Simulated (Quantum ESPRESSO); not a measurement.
# LiBr (Fm-3m): a volume series of phonon spectra, part 2 of 8

Wanted: mode Grüneisen parameters of LiBr and a free-energy fit over volumes.

Experimental results on record:
- volume expansion coefficient 149.4 1e-6/K and heat capacity C_P per formula unit 48.9 J/mol/K near room temperature (given in “High-Throughput Prediction of Finite-Temperature Properties using the Quasi-Harmonic Approximation”, 2016, arXiv:1603.06924)
- volume expansion coefficient 146.7 1e-6/K near room temperature (given in “Descriptors for thermal expansion in solids”, 2017, arXiv:1701.03966)

Quantum ESPRESSO 7.5; DFT LDA, scalar-relativistic, plane waves, GBRV ultrasoft pseudopotentials.

So far. Step 2 (A first coarse run): The start is under -2.8 GPa at this level and looks like an insulator or semiconductor on this mesh.

## 3. Relaxation

The vibrations must be taken about the equilibrium of this functional, not about the starting cell, so the structure is relaxed.

relax.in reads:

```
 &control
    calculation='vc-relax',
    prefix='x',
    outdir='./tmp',
    pseudo_dir='./pseudo',
    tprnfor=.true.,
    tstress=.true.,
    forc_conv_thr=2.0d-05,
    etot_conv_thr=1.0d-07,
    nstep=40,
 /
 &system
    ibrav=0,
    nat=2,
    ntyp=2,
    ecutwfc=45.0,
    ecutrho=270.0,
    occupations='fixed',
    nbnd=7,
 /
 &electrons
    conv_thr=1.0d-11,
    mixing_beta=0.7,
    electron_maxstep=100,
 /
 &ions
 /
 &cell
    press_conv_thr=0.1,
 /
ATOMIC_SPECIES
 Li      6.9400  Li.upf
 Br     79.9040  Br.upf
CELL_PARAMETERS angstrom
     0.000000000    2.750650000    2.750650000
     2.750650000    0.000000000    2.750650000
     2.750650000    2.750650000    0.000000000
ATOMIC_POSITIONS crystal
 Li     0.000000000   0.000000000   0.000000000
 Br     0.500000000   0.500000000   0.500000000
K_POINTS automatic
 8 8 8 0 0 0
```

Started as:

```bash
$ OMP_NUM_THREADS=1 mpirun -n 8 pw.x -nk 8 -in relax.in > relax.out
```

The log of the run:

```text
[banner, memory and clock lines left out]
Program PWSCF v.7.5

     Message from routine setup:
     using ibrav=0 with symmetry is DISCOURAGED, use correct ibrav instead

     G-vector sticks info

     bravais-lattice index     =            0
     lattice parameter (alat)  =       7.3510  a.u.
     unit-cell volume          =     280.8876 (a.u.)^3
     number of atoms/cell      =            2
     number of atomic types    =            2
     number of electrons       =        10.00
     number of Kohn-Sham states=            7
     kinetic-energy cutoff     =      45.0000  Ry
     charge density cutoff     =     270.0000  Ry
     scf convergence threshold =      1.0E-11
     mixing beta               =       0.7000
     number of iterations used =            8  plain     mixing
     energy convergence thresh.=      1.0E-07
     force convergence thresh. =      2.0E-05
     press convergence thresh. =      1.0E-01
     Exchange-correlation=  SLA  PZ   NOGX NOGC
                           (   1   1   0   0   0   0   0)
     nstep                     =           40

     celldm(1)=   7.351047  celldm(2)=   0.000000  celldm(3)=   0.000000
     celldm(4)=   0.000000  celldm(5)=   0.000000  celldm(6)=   0.000000

     crystal axes: (cart. coord. in units of alat)
               a(1) = (   0.000000   0.707107   0.707107 )
               a(2) = (   0.707107   0.000000   0.707107 )
               a(3) = (   0.707107   0.707107   0.000000 )

     reciprocal axes: (cart. coord. in units 2 pi/alat)
               b(1) = ( -0.707107  0.707107  0.707107 )
               b(2) = (  0.707107 -0.707107  0.707107 )
               b(3) = (  0.707107  0.707107 -0.707107 )

     PseudoPot. # 1 for Li read from file:
     ./pseudo/Li.upf
     Pseudo is Ultrasoft, Zval =  3.0
     Using radial grid of  751 points,  5 beta functions with:
                l(1) =   0
                l(2) =   0
                l(3) =   0
                l(4) =   1
                l(5) =   1
     Q(r) pseudized with 10 coefficients,  rinner =    1.150   1.150   1.150

     PseudoPot. # 2 for Br read from file:
     ./pseudo/Br.upf
     Pseudo is Ultrasoft + core correction, Zval =  7.0
     Using radial grid of  879 points,  6 beta functions with:
                l(1) =   0
                l(2) =   0
                l(3) =   1
                l(4) =   1
                l(5) =   2
                l(6) =   2
     Q(r) pseudized with  8 coefficients,  rinner =    1.100   1.100   1.100
                                                       1.100   1.100

     atomic species   valence    mass     pseudopotential
     Li                3.00     6.94000     Li( 1.00)
     Br                7.00    79.90400     Br( 1.00)

     48 Sym. Ops., with inversion, found

   Cartesian axes

     site n.     atom                  positions (alat units)
         1        Li     tau(   1) = (   0.0000000   0.0000000   0.0000000  )
         2        Br     tau(   2) = (   0.7071068   0.7071068   0.7071068  )

     number of k points=    29
                       cart. coord. in units 2pi/alat
        k(    1) = (   0.0000000   0.0000000   0.0000000), wk =   0.0039062
        k(    2) = (   0.0883883   0.0883883  -0.0883883), wk =   0.0312500
        k(    3) = (   0.1767767   0.1767767  -0.1767767), wk =   0.0312500
        k(    4) = (   0.2651650   0.2651650  -0.2651650), wk =   0.0312500
        k(    5) = (  -0.3535534  -0.3535534   0.3535534), wk =   0.0156250
        k(    6) = (   0.1767767   0.0000000   0.0000000), wk =   0.0234375
        k(    7) = (   0.2651650   0.0883883  -0.0883883), wk =   0.0937500
        k(    8) = (   0.3535534   0.1767767  -0.1767767), wk =   0.0937500
        k(    9) = (  -0.2651650  -0.4419417   0.4419417), wk =   0.0937500
        k(   10) = (  -0.1767767  -0.3535534   0.3535534), wk =   0.0937500
        k(   11) = (  -0.0883883  -0.2651650   0.2651650), wk =   0.0937500
        k(   12) = (   0.0000000  -0.1767767   0.1767767), wk =   0.0468750
        k(   13) = (   0.3535534   0.0000000   0.0000000), wk =   0.0234375
        k(   14) = (   0.4419417   0.0883883  -0.0883883), wk =   0.0937500
        k(   15) = (  -0.1767767  -0.5303301   0.5303301), wk =   0.0937500
        k(   16) = (  -0.0883883  -0.4419417   0.4419417), wk =   0.0937500
[...]
Dense  grid:    20995 G-vectors     FFT dimensions: (  40,  40,  40)

     Smooth grid:    11575 G-vectors     FFT dimensions: (  32,  32,  32)

     Initial potential from superposition of free atoms

     starting charge       9.5492, renormalised to      10.0000
     Starting wfcs are    9 randomized atomic wfcs

     per-process dynamical memory:    23.2 Mb

     Self-consistent Calculation

     iteration #  1     ecut=    45.00 Ry     beta= 0.70
     Davidson diagonalization with overlap
     ethr =  1.00E-02,  avg # of iterations =  3.2

     Threshold (ethr) on eigenvalues was too large:
     Diagonalizing with lowered threshold

     Davidson diagonalization with overlap
     ethr =  1.90E-04,  avg # of iterations =  3.5

     total energy              =     -61.08336881 Ry
     estimated scf accuracy    <       0.02038044 Ry

     iteration #  2     ecut=    45.00 Ry     beta= 0.70
     Davidson diagonalization with overlap
     ethr =  2.04E-04,  avg # of iterations =  2.0

     total energy              =     -61.08490914 Ry
     estimated scf accuracy    <       0.00091703 Ry

     iteration #  3     ecut=    45.00 Ry     beta= 0.70
     Davidson diagonalization with overlap
     ethr =  9.17E-06,  avg # of iterations =  5.2

     total energy              =     -61.08515758 Ry
     estimated scf accuracy    <       0.00003039 Ry

     iteration #  4     ecut=    45.00 Ry     beta= 0.70
     Davidson diagonalization with overlap
     ethr =  3.04E-07,  avg # of iterations =  4.1

     total energy              =     -61.08516685 Ry
     estimated scf accuracy    <       0.00000176 Ry

     iteration #  5     ecut=    45.00 Ry     beta= 0.70
     Davidson diagonalization with overlap
     ethr =  1.76E-08,  avg # of iterations =  3.9

     total energy              =     -61.08516762 Ry
     estimated scf accuracy    <       0.00000023 Ry

     iteration #  6     ecut=    45.00 Ry     beta= 0.70
     Davidson diagonalization with overlap
     ethr =  2.34E-09,  avg # of iterations =  2.7

     total energy              =     -61.08516773 Ry
     estimated scf accuracy    <       0.00000002 Ry

     iteration #  7     ecut=    45.00 Ry     beta= 0.70
     Davidson diagonalization with overlap
     ethr =  1.82E-10,  avg # of iterations =  3.6

[...]
b(3) = (  0.732568  0.732568 -0.732568 )

     PseudoPot. # 1 for Li read from file:
     ./pseudo/Li.upf
     Pseudo is Ultrasoft, Zval =  3.0
     Using radial grid of  751 points,  5 beta functions with:
                l(1) =   0
                l(2) =   0
                l(3) =   0
                l(4) =   1
                l(5) =   1
     Q(r) pseudized with 10 coefficients,  rinner =    1.150   1.150   1.150

     PseudoPot. # 2 for Br read from file:
     ./pseudo/Br.upf
     Pseudo is Ultrasoft + core correction, Zval =  7.0
     Using radial grid of  879 points,  6 beta functions with:
                l(1) =   0
                l(2) =   0
                l(3) =   1
                l(4) =   1
                l(5) =   2
                l(6) =   2
     Q(r) pseudized with  8 coefficients,  rinner =    1.100   1.100   1.100
                                                       1.100   1.100

     atomic species   valence    mass     pseudopotential
     Li                3.00     6.94000     Li( 1.00)
     Br                7.00    79.90400     Br( 1.00)

     48 Sym. Ops., with inversion, found

   Cartesian axes

     site n.     atom                  positions (alat units)
         1        Li     tau(   1) = (   0.0000000   0.0000000  -0.0000000  )
         2        Br     tau(   2) = (   0.6825301   0.6825301   0.6825301  )

     number of k points=    29
                       cart. coord. in units 2pi/alat
[...]
k(   22) = (   0.3662842   0.1831421  -0.0000000), wk =   0.0937500
        k(   23) = (  -0.2747131  -0.4578552   0.6409973), wk =   0.1875000
        k(   24) = (  -0.1831421  -0.3662842   0.5494263), wk =   0.0937500
        k(   25) = (  -0.1831421  -0.5494263   0.7325684), wk =   0.0937500
        k(   26) = (  -0.0915710  -0.4578552   0.6409973), wk =   0.1875000
        k(   27) = (   0.0000000  -0.3662842   0.5494263), wk =   0.0937500
        k(   28) = (  -0.7325684   0.1831421   0.0000000), wk =   0.0468750
        k(   29) = (  -0.7325684   0.3662842  -0.0000000), wk =   0.0234375

     Dense  grid:    18907 G-vectors     FFT dimensions: (  40,  40,  40)

     Smooth grid:    10369 G-vectors     FFT dimensions: (  32,  32,  32)

     Initial potential from superposition of free atoms

     starting charge       9.5492, renormalised to      10.0000
     Starting wfcs are    9 randomized atomic wfcs

     per-process dynamical memory:    31.8 Mb

     Self-consistent Calculation

[...]
c_bands:  1 eigenvalues not converged
[...]
total energy              =     -61.08781487 Ry
[...]
iteration #  3     ecut=    45.00 Ry     beta= 0.70
     Davidson diagonalization with overlap
     ethr =  8.49E-06,  avg # of iterations =  3.1

     total energy              =     -61.08809170 Ry
     estimated scf accuracy    <       0.00002084 Ry

     iteration #  4     ecut=    45.00 Ry     beta= 0.70
     Davidson diagonalization with overlap
     ethr =  2.08E-07,  avg # of iterations =  3.8

     total energy              =     -61.08810183 Ry
     estimated scf accuracy    <       0.00000131 Ry

     iteration #  5     ecut=    45.00 Ry     beta= 0.70
     Davidson diagonalization with overlap
     ethr =  1.31E-08,  avg # of iterations =  4.0

     total energy              =     -61.08810254 Ry
     estimated scf accuracy    <       0.00000004 Ry

     iteration #  6     ecut=    45.00 Ry     beta= 0.70
     Davidson diagonalization with overlap
     ethr =  4.21E-10,  avg # of iterations =  4.3

     total energy              =     -61.08810258 Ry
     estimated scf accuracy    <          4.0E-09 Ry

     iteration #  7     ecut=    45.00 Ry     beta= 0.70
     Davidson diagonalization with overlap
     ethr =  4.02E-11,  avg # of iterations =  2.9

     total energy              =     -61.08810258 Ry
     estimated scf accuracy    <          1.8E-10 Ry

     iteration #  8     ecut=    45.00 Ry     beta= 0.70
     Davidson diagonalization with overlap
     ethr =  1.77E-12,  avg # of iterations =  4.3

     total energy              =     -61.08810258 Ry
     estimated scf accuracy    <          4.1E-11 Ry

     iteration #  9     ecut=    45.00 Ry     beta= 0.70
     Davidson diagonalization with overlap
     ethr =  4.12E-13,  avg # of iterations =  2.0

     total energy              =     -61.08810258 Ry
     estimated scf accuracy    <          4.9E-13 Ry

     iteration # 10     ecut=    45.00 Ry     beta= 0.70
     Davidson diagonalization with overlap
     ethr =  1.00E-13,  avg # of iterations =  1.8

     End of self-consistent calculation

          k = 0.0000 0.0000 0.0000 (  1243 PWs)   bands (ev):

[...]
k = 0.1831 0.1831-0.1831 (  1305 PWs)   bands (ev):

[...]
k = 0.2747 0.2747-0.2747 (  1287 PWs)   bands (ev):

[...]
k = 0.1831 0.0000-0.0000 (  1299 PWs)   bands (ev):

[...]
k = 0.2747 0.0916-0.0916 (  1300 PWs)   bands (ev):

[...]
k = 0.3663 0.1831-0.1831 (  1292 PWs)   bands (ev):

[...]
k = 0.3663 0.0000-0.0000 (  1299 PWs)   bands (ev):

[...]
k = 0.4579 0.0916-0.0916 (  1287 PWs)   bands (ev):

[...]
k =-0.0000-0.3663 0.3663 (  1304 PWs)   bands (ev):

[...]
k = 0.5494-0.0000-0.0000 (  1282 PWs)   bands (ev):

[...]
k =-0.0916-0.6410 0.6410 (  1291 PWs)   bands (ev):

[...]
k =-0.0000-0.5494 0.5494 (  1288 PWs)   bands (ev):

[...]
k =-0.7326-0.0000 0.0000 (  1298 PWs)   bands (ev):

[...]
k = 0.3663 0.1831-0.0000 (  1291 PWs)   bands (ev):

   -40.4571 -10.7140   0.4986   1.6022   2.2857  10.1247  10.7808

          k =-0.2747-0.4579 0.6410 (  1286 PWs)   bands (ev):

   -40.4565 -10.5196  -0.1152   1.1785   2.0850   9.8979  10.5870

          k =-0.1831-0.3663 0.5494 (  1272 PWs)   bands (ev):

   -40.4562 -10.4341  -0.3842   1.0646   1.9719   9.6979  10.5680

          k =-0.1831-0.5494 0.7326 (  1289 PWs)   bands (ev):

   -40.4562 -10.4294  -0.2230   1.0995   1.6132   9.7609  10.5611

          k =-0.0916-0.4579 0.6410 (  1280 PWs)   bands (ev):

   -40.4560 -10.3414  -0.2167   0.5445   1.5595   9.8894  11.5054

          k = 0.0000-0.3663 0.5494 (  1280 PWs)   bands (ev):

   -40.4561 -10.3808   0.0360   0.3202   1.7780  10.0760  11.2060

          k =-0.7326 0.1831 0.0000 (  1290 PWs)   bands (ev):

   -40.4559 -10.2991  -0.5251   0.9107   1.3375   9.4966  10.3182

          k =-0.7326 0.3663-0.0000 (  1256 PWs)   bands (ev):

   -40.4559 -10.3032   0.1079   0.1079   1.3468  10.9639  11.2467

     highest occupied, lowest unoccupied level (ev):     2.7179    7.8645

!    total energy              =     -61.08810258 Ry
     estimated scf accuracy    <          1.5E-14 Ry

     The total energy is the sum of the following terms:
     one-electron contribution =      -7.00042348 Ry
     hartree contribution      =       6.12441310 Ry
     xc contribution           =     -29.15055635 Ry
     ewald contribution        =     -31.06153586 Ry

     convergence has been achieved in  10 iterations

     Forces acting on atoms (cartesian axes, Ry/au):

     atom    1 type  1   force =     0.00000000   -0.00000000   -0.00000000
     atom    2 type  2   force =    -0.00000000    0.00000000    0.00000000

     Total force =     0.000000     Total SCF correction =     0.000000

     Computing stress (Cartesian axis) and pressure

          total   stress  (Ry/bohr**3)                   (kbar)     P=       -0.06
  -0.00000038  -0.00000000  -0.00000000           -0.06       -0.00       -0.00
   0.00000000  -0.00000038  -0.00000000            0.00       -0.06       -0.00
  -0.00000000   0.00000000  -0.00000038           -0.00        0.00       -0.06

     XML data file, charge density, pseudopotentials, collected wavefunctions
```

Wall time 6.4 s (8 MPI ranks of Arm Neoverse V2, shared host); 50 s of CPU time.

Relaxation path:

| step | energy less that of the first step (eV) | largest force (eV/Å) | volume (Å³) |
| --- | --- | --- | --- |
| 1 | 0.0000 | 0.0000 | 41.62 |
| 2 | -0.0099 | 0.0000 | 41.03 |
| 3 | -0.0222 | 0.0000 | 40.15 |
| 4 | -0.0350 | 0.0000 | 38.85 |
| 5 | -0.0401 | 0.0000 | 37.25 |
| 6 | -0.0402 | 0.0000 | 37.44 |
| 7 | -0.0402 | 0.0000 | 37.43 |
| 8 | -0.0399 | 0.0000 | 37.43 |

| conventional cell, symmetrised | before | after | change |
| --- | --- | --- | --- |
| a (Å) | 5.501 | 5.310 | -3.5 % |
| b (Å) | 5.501 | 5.310 | -3.5 % |
| c (Å) | 5.501 | 5.310 | -3.5 % |
| volume (Å³/atom) | 20.81 | 18.72 | -10.1 % |

The relaxed structure:

```cif
data_structure
_symmetry_space_group_name_H-M 'P 1'
_symmetry_Int_Tables_number 1
_cell_length_a 3.7548
_cell_length_b 3.7548
_cell_length_c 3.7548
_cell_angle_alpha 60.000
_cell_angle_beta 60.000
_cell_angle_gamma 60.000
_cell_volume 37.43
loop_
_atom_site_label
_atom_site_type_symbol
_atom_site_fract_x
_atom_site_fract_y
_atom_site_fract_z
_atom_site_occupancy
Li1 Li 0.00000 0.00000 0.00000 1
Br2 Br 0.50000 0.50000 0.50000 1
```

This step gave:

```yaml
volume_per_atom: 18.72 Å³
pressure: -0.006000 GPa
gap_on_the_k_mesh: 5.147 eV
```

After the last step pw.x solved the final cell once more on a basis chosen for it, which moves the energy without moving the atoms.

(Continued in part 3 of 8.)

[Logs are printed without paths, hosts, clocks, repeated set-up lines and the standing remarks that a program may print on its own settings, such as how far it seeks lower states.]

[Hosts, paths, dates, database ids (printed as entryN), source tags and the programs' standing remarks are cut or masked in the printed files.]

[A step with changed settings may run another functional than the one named; its input shows which.]

[Of the runs on displaced cells, only some may be shown.]
